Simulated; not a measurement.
# CoPtO2 (R-3m): phonon-mediated transition temperature

Wanted: λ, ω_log and Tc of CoPtO2 (R-3m). The cell shown first is a relaxed one, from steps not shown here.

Program: an electronic-structure code. Level of theory: DFT PBE, scalar-relativistic, plane waves, PAW; PAW set soft_1. Results are calculated unless marked as measured.

## 1. The cell after earlier relaxation steps

The structure is trigonal, space group R-3m (No. 166). The conventional cell has a = 2.853 Å, b = 2.853 Å, c = 17.919 Å, α = 90.00°, β = 90.00°, γ = 120.00°. Nearest to Co lie 6 O at 1.91 Å. Nearest to Pt lie 2 O at 2.01 Å. Nearest to O lie 3 Co at 1.91 Å and 1 Pt at 2.01 Å. Farther neighbours and most contacts between anions are not listed.

Structure file:

```cif
data_structure
_symmetry_space_group_name_H-M 'P 1'
_symmetry_Int_Tables_number 1
_cell_length_a 6.1960
_cell_length_b 6.1960
_cell_length_c 6.1960
_cell_angle_alpha 26.625
_cell_angle_beta 26.625
_cell_angle_gamma 26.625
_cell_volume 42.12
loop_
_atom_site_label
_atom_site_type_symbol
_atom_site_fract_x
_atom_site_fract_y
_atom_site_fract_z
_atom_site_occupancy
Co1 Co 0.50000 0.50000 0.50000 1
Pt2 Pt 0.00000 0.00000 0.00000 1
O3 O 0.88765 0.88765 0.88765 1
O4 O 0.11235 0.11235 0.11235 1
```

## 2. Coupling and resistivity: q 3×3×3, k 9×9×9, scattering 18×18×18

The run that gives the couplings also evaluates McMillan's and Allen and Dynes's formulas and, where asked, the Eliashberg equations, over a range of μ*.

input.yaml

```yaml
crystal:
  lattice:
    - [1.4266996103, 0.823705404, 5.973014243]
    - [-1.4266996103, 0.823705404, 5.973014243]
    - [0.0, -1.6474108081, 5.973014243]
  atoms:
    - { symbol: Co, position: [0.5, 0.5, 0.5] }
    - { symbol: Pt, position: [0.0, 0.0, 0.0] }
    - { symbol: O, position: [0.8876484033, 0.8876484033, 0.8876484033] }
    - { symbol: O, position: [0.1123515967, 0.1123515967, 0.1123515967] }
kpoints:
  mp_grid: { grid: [9, 9, 9] }
hamiltonian:
  xc: pbe
  pseudopotentials: { kind: paw, paw: { folder: soft_1 } }
scf:
  occupations: { method: methfessel_paxton, width: 0.2 }
output:
  eigenvalues: true
phonons:
  method: dfpt
  qmesh: [3, 3, 3]
  temperatures: { t_max: 1000, t_step: 50 }
  qpath:
    path:
      - [[0.0, 0.0, 0.0], [0.5, 0.5, 0.5]]
      - [[0.5, 0.0, 0.0], [0.0, 0.0, 0.0]]
    npoints: 6
  electrical_resistivity:
    mesh: [18, 18, 18]
    temperatures: [20.0, 50.0, 80.0, 100.0, 150.0, 200.0, 273.0, 300.0, 400.0, 500.0, 600.0, 800.0]
  superconductivity: { mesh: [18, 18, 18] }
```

Launch:

```bash
$ dft run input.yaml --threads 16 --pin off --max-ram 92160MiB --backend cuda --events-out ev --progress --plain --runs-dir out --max-vram 78GiB
```

Numbers of over 12 decimals in the logs are rounded to 6 here.

The log of the run:

```text
Engine: dft, aarch64-unknown-linux-gnu
Pseudopotentials: kind: paw
Pseudopotential: Co, paw, valence charge 17, recommended cutoff 420 eV (normal), soft_1/Co.paw
Pseudopotential: Pt, paw, valence charge 18, recommended cutoff 420 eV (normal), soft_1/Pt.paw
Pseudopotential: O, paw, valence charge 6, recommended cutoff 420 eV (normal), soft_1/O.paw
Functional definition: PBE
  parameter kappa = 0.804
  parameter beta = 0.066725
  exchange = pbe_x(kappa = kappa, mu = beta*pi^2/3)
  correlation = pbe_c(beta = beta)
[...]
Crystal: 4 atoms, lattice volume = 42.116 Å³
Basis set: ecut = 420 eV, 835 PW (Γ), exchange–correlation on 90×90×90 points (8 copies of the dense FFT grid, shifted against one another)
Bands: 29, of which v1, the nominal top of the filled ones, is band 24 counted from 1 (23 counted from 0)
Symmetry: 12 space group operations
k-points: 85 of 729
Non-local potential: Co, projectors of the file, l = 0: 3, l = 1: 2, l = 2: 3, l = 3: 1
Non-local potential: Pt, projectors of the file, l = 0: 3, l = 1: 2, l = 2: 2, l = 3: 1
Non-local potential: O, projectors of the file, l = 0: 2, l = 1: 2, l = 2: 1
PAW form: soft (Blöchl's): semilocal exchange-correlation on the pseudo side does not see the compensation charge
PAW one-centre angular grid: Co, 590 points (default); XC on 64 Gauss nodes
PAW one-centre angular grid: Pt, 590 points (default); XC on 64 Gauss nodes
PAW one-centre angular grid: O, 110 points (default); XC on 64 Gauss nodes
Initial density: superposition of atomic densities (chi_scale 0.1, normalization cell, long waves kept (reshape's long-wave potential 0.27 eV rms))
Initial wavefunctions: pseudopotential atomic-orbital guess
[...]
Functional: x = pbe(κ = 0.804, μ = 0.219515), c = pbe(β = 0.066725)
SCF iter   1: F=—  HF=-18789.698702 eV  |F-HF|=—  |Δ(HF+E_count)|=         —  Δρ=4.33e-1  dr2=9.80e1  ethr=3.10e-3  ⟨swp⟩=4.8  Hψ=8349  notcnv=0
preconditioner: auto → Kerker (q_TF=auto, 2.779 Å⁻¹)  [metal: Δε(μ)=0.009 eV  Ē_g=10.847 eV  σ=0.200 eV  W_gap=0.04  n_scr=16 (ndim 8)  ℏωp=31.9 eV  f_vac=0.000  D(μ)=3.29/eV (n_scr^D=36)]
SCF iter   2: F=—  HF=-18784.767805 eV  |F-HF|=—  |Δ(HF+E_count)|=    4.93e0  S|Δr|=    0.00e0  Δρ=8.34e-2  dr2=1.39e0  ethr=3.10e-3  ⟨swp⟩=3.0  Hψ=6018  notcnv=0
[...]
SCF iter  15: F=-18784.148960 eV  HF=-18784.148960 eV  |F-HF|=0.00e0  |Δ(HF+E_count)|=  1.46e-11  S|Δr|=    0.00e0  Δρ=7.62e-8  dr2=3.38e-12  ethr=1.00e-12  ⟨swp⟩=5.3  Hψ=10303  notcnv=0
SCF 1 converged in 15 iterations: F = -18784.148960 eV  dr2 = 3.38e-12
  greatest PAW one-centre occupation: 1.000 electrons in one spin orbital (limit 2), on the Co atom at site 0 (counted from 0), in its partial waves of l = 1
phonons: the bands overlap, so this run is a metal and interpolates without the dipole-dipole term. If the crystal is really an insulator or semiconductor, its LO-TO splitting is missing
[...]
NSCF: frozen V_eff on 85 k-points, pencils in batches of 32, up to order 116
[...]
NSCF: frozen V_eff on 85 k-points
[...]
DFPT response loops at q = (0, 0, 0) (fractional): preconditioner auto → Kerker (q_TF=auto, 2.779 Å⁻¹) (partly filled bands, converged f_vac=0.006); β = 1.00, the filter's whole step (`scf.mixing.beta` (0.50) is not read by the response loops under this deck's `scf.mixing.preconditioner`; to damp them name `kerker` or `kerker_dos`, under which they read `scf.mixing.beta`, and type it under 1.00, their step now; both keys bind the ground state too); Anderson in place of MSR1; while a model of the screening serves, it and β = 1 on shorter waves in the place of filter and β
[...]
NSCF: frozen V_eff on 85 k-points
[...]
DFPT response loops at q = (0, 0, 0.333333) (fractional): mixed as the last ones told, above
[...]
DFPT response loops at q = (0, 0.333333, 0.333333) (fractional): mixed as the last ones told, above
[...]
DFPT response loops at q = (0, 0.333333, -0.333333) (fractional): mixed as the last ones told, above
[...]
DFPT response loops at q = (0.333333, 0.333333, 0.333333) (fractional): mixed as the last ones told, above
[...]
SCF 2 converged in 15 iterations: F = -18784.148960 eV  dr2 = 3.32e-12
[...]
SCF converged after 15 iterations
[...]
--- Electrical resistivity: potentials and phonons of a 3×3×3 supercell ---
  scattering by harmonic phonons alone, with no dipole-dipole term; scattering by other electrons, impurities, surfaces and spin disorder is left out, and so is spin–orbit coupling
  the resistivity is that of a variational response, whose dependence on the energy is improved iteratively
  at the Fermi level of each mesh (of a tensor a third of its trace):
           mesh   spin    states/(eV spin)  plasma energy (eV)         λ      λ_tr    ħω_log (meV)
       18×18×18                     0.1803              4.1079    0.0638    0.0609          16.030
          9×9×9                     0.3126              3.1902    0.0437    0.0527          19.220
  resistivity on the deck's mesh, µΩ·cm:
     T (K)       trace/3  mesh converged            xx            yy            zz    lowest order   relaxation time
     20.00     1.0974e-1              no     1.7076e-3     1.7076e-3     3.2581e-1       2.5964e-1         1.1493e-1
     50.00      4.3414e0              no     1.6874e-1     1.6874e-1      1.2687e1        7.0600e0          4.3834e0
     80.00      1.3284e1              no     5.6079e-1     5.6078e-1      3.8729e1        1.8401e1          1.3379e1
    100.00      1.9831e1              no     8.3210e-1     8.3210e-1      5.7830e1        2.6321e1          1.9961e1
    150.00      3.6446e1              no      1.4911e0      1.4911e0      1.0635e2        4.6224e1          3.6626e1
    200.00      5.2921e1              no      2.1428e0      2.1428e0      1.5448e2        6.5666e1          5.3112e1
    273.00      7.5673e1              no      3.0890e0      3.0890e0      2.2084e2        9.1836e1          7.5841e1
    300.00      8.3505e1              no      3.4369e0      3.4369e0      2.4364e2        1.0072e2          8.3658e1
    400.00      1.0944e2              no      4.7229e0      4.7229e0      3.1887e2        1.3073e2          1.0954e2
    500.00      1.3084e2              no      6.0423e0      6.0423e0      3.8044e2        1.6050e2          1.3087e2
    600.00      1.4802e2              no      7.3739e0      7.3739e0      4.2932e2        1.9536e2          1.4798e2
    800.00      1.7327e2              no      1.0133e1      1.0133e1      4.9956e2        2.8543e2          1.7278e2
  mean free path at 20 K (of a tensor a third of its trace): 113292 nm by what each carries, 83976 by the Fermi surface alone
  mean free path at 50 K (of a tensor a third of its trace): 1400 nm by what each carries, 1086 by the Fermi surface alone
  mean free path at 80 K (of a tensor a third of its trace): 380 nm by what each carries, 337 by the Fermi surface alone
  mean free path at 100 K (of a tensor a third of its trace): 246 nm by what each carries, 227 by the Fermi surface alone
  mean free path at 150 K (of a tensor a third of its trace): 132 nm by what each carries, 125 by the Fermi surface alone
  mean free path at 200 K (of a tensor a third of its trace): 90.3 nm by what each carries, 86.8 by the Fermi surface alone
  mean free path at 273 K (of a tensor a third of its trace): 61.7 nm by what each carries, 60.4 by the Fermi surface alone
  mean free path at 300 K (of a tensor a third of its trace): 55.2 nm by what each carries, 54.5 by the Fermi surface alone
  mean free path at 400 K (of a tensor a third of its trace): 39.5 nm by what each carries, 40.4 by the Fermi surface alone
  mean free path at 500 K (of a tensor a third of its trace): 30.3 nm by what each carries, 32.4 by the Fermi surface alone
  mean free path at 600 K (of a tensor a third of its trace): 24.3 nm by what each carries, 27.5 by the Fermi surface alone
  mean free path at 800 K (of a tensor a third of its trace): 16.9 nm by what each carries, 21.5 by the Fermi surface alone
  the resistivity times a path that all electrons share, by the Fermi surface of the deck's mesh alone (a third of the trace): 5.065e-14 Ω·m²
  not converged in the mesh (λ; λ_tr; the resistivity at 20 K by 120.08 %; the resistivity at 50 K by 85.01 %; the resistivity at 80 K by 84.66 %; the resistivity at 100 K by 84.13 %; the resistivity at 150 K by 82.80 %; the resistivity at 200 K by 81.65 %; the resistivity at 273 K by 80.13 %; the resistivity at 300 K by 79.60 %; the resistivity at 400 K by 77.60 %; the resistivity at 500 K by 75.56 %; the resistivit [...]
  vibrations of 27 cells: unjudged by the run; compare a larger repeat
  the changes of the potential over all sites missed a rigid shift's by 0.00 % (the site terms' by 0.00 %)
  at the force constants' own smearing the fine mesh and the k-points of their solves give squared frequencies that differ by 7.4 % of the larger at the most, at (0.3333, 0.3333, 0.3333)
--- Superconductivity: potentials and phonons of a 3×3×3 supercell ---
           mesh         λ    ħω_log (meV)  μ* declared at (meV)
       18×18×18    0.0638          16.030               20.713
          9×9×9    0.0437          19.220               32.837
  λ by the species' shares of the modes' patterns: Co 0.0029, Pt 0.0577, O 0.0032
  with the Fermi level up to 83.8 meV (the hardest mode) off, states and modes as they are: density of states 0.1788 to 1.3808 /eV of one spin and cell, λ 0.0530 to 0.2416
  transition temperature on the deck's mesh (K), isotropic and anisotropic, restricted to the Fermi surface (FSR) and over the full bandwidth (FBW), and the last with the density of states resolved in a narrower window:
        μ*   McMillan   Allen–Dynes      iso. FSR      iso. FBW    aniso. FSR    aniso. FBW  narrow window
      0.08          -             -    none_found    none_found    none_found    none_found     none_found
      0.10          -             -    none_found    none_found    none_found    none_found     none_found
      0.12          -             -    none_found    none_found    none_found    none_found     none_found
      0.13          -             -    none_found    none_found    none_found    none_found     none_found
      0.14          -             -    none_found    none_found    none_found    none_found     none_found
      0.16          -             -    none_found    none_found    none_found    none_found     none_found
      0.20          -             -    none_found    none_found    none_found    none_found     none_found
  none_found: no transition down to 0.1 K
  isotope coefficients −∂ln Tc/∂ln M under μ* = 0.13, the force constants as they are, of the isotropic transitions restricted to the Fermi surface and over the full bandwidth: Co - and -, Pt - and -, O - and -
  not converged in the mesh (λ): between neighbouring meshes, the two finest first, λ moves by 31.54 % and the anisotropic transition temperature over the full bandwidth at μ* = 0.13 by nothing (neither mesh has one); converged means that the two finest part by at most 2.00 % and 5.00 %
  vibrations of 27 cells: unjudged by the run; compare a larger repeat
  the changes of the potential over all sites missed a rigid shift's by 0.00 % (the site terms' by 0.00 %)
  at the force constants' own smearing the fine mesh and the k-points of their solves give squared frequencies that differ by 7.4 % of the larger at the most, at (0.3333, 0.3333, 0.3333)
```

It took 81 s on 1 × NVIDIA GB200 with 16 threads of Arm Neoverse V2, shared host; peak memory 4.6 GiB; 14 min of CPU time.

Reading the cycles: dr2 is the Hartree energy of the density residual (eV), the measure of convergence; HF is the Harris–Foulkes estimate of the energy, which meets the free energy F at convergence.

This run has no spin polarisation although its electron count is odd.

This step gave:

```
volume per atom                                                                : 10.53 Å³/atom
metallic on mesh                                                               : yes
gap on the k-mesh                                                              : 0 eV
zero-point energy                                                              : 0.2935 eV/cell
share of imaginary modes in the plain interpolation between solved wavevectors : 0
highest frequency, solved or plainly interpolated                              : 674.9 cm⁻¹
Debye temperature (second moment)                                              : 826 K
resistivity at 300 K                                                           : 83.51 μΩ cm, mean of the axes
coupling constant λ                                                            : 0.06383
density of states at the Fermi level                                           : 0.1803 states/eV a spin and cell
log mean phonon energy ħω_log                                                  : 16.03 meV
transport coupling constant λ_tr                                               : 0.07611, 0.07611, 0.03035 (xx, yy, zz)
Drude plasma energy                                                            : 5.026, 5.026, 0.3351 eV (xx, yy, zz)
resistivity times mean free path                                               : 17.62, 17.62, 1484 × 10⁻¹⁶ Ω m² (xx, yy, zz)
second-moment phonon energy ħω₂                                                : 20.71 meV
```

Transition temperatures:

| μ* |
| --- |
| 0.08 |
| 0.1 |
| 0.12 |
| 0.13 |
| 0.14 |
| 0.16 |
| 0.2 |

(Continued in part 2 of 2.)

[Logs are printed without paths, hosts, clocks, repeated set-up lines and the standing remarks that a program may print on its own settings, such as how far it seeks lower states.]

[Hosts, paths, dates, database ids (printed as entryN), source tags and the programs' standing remarks are cut or masked in the printed files.]
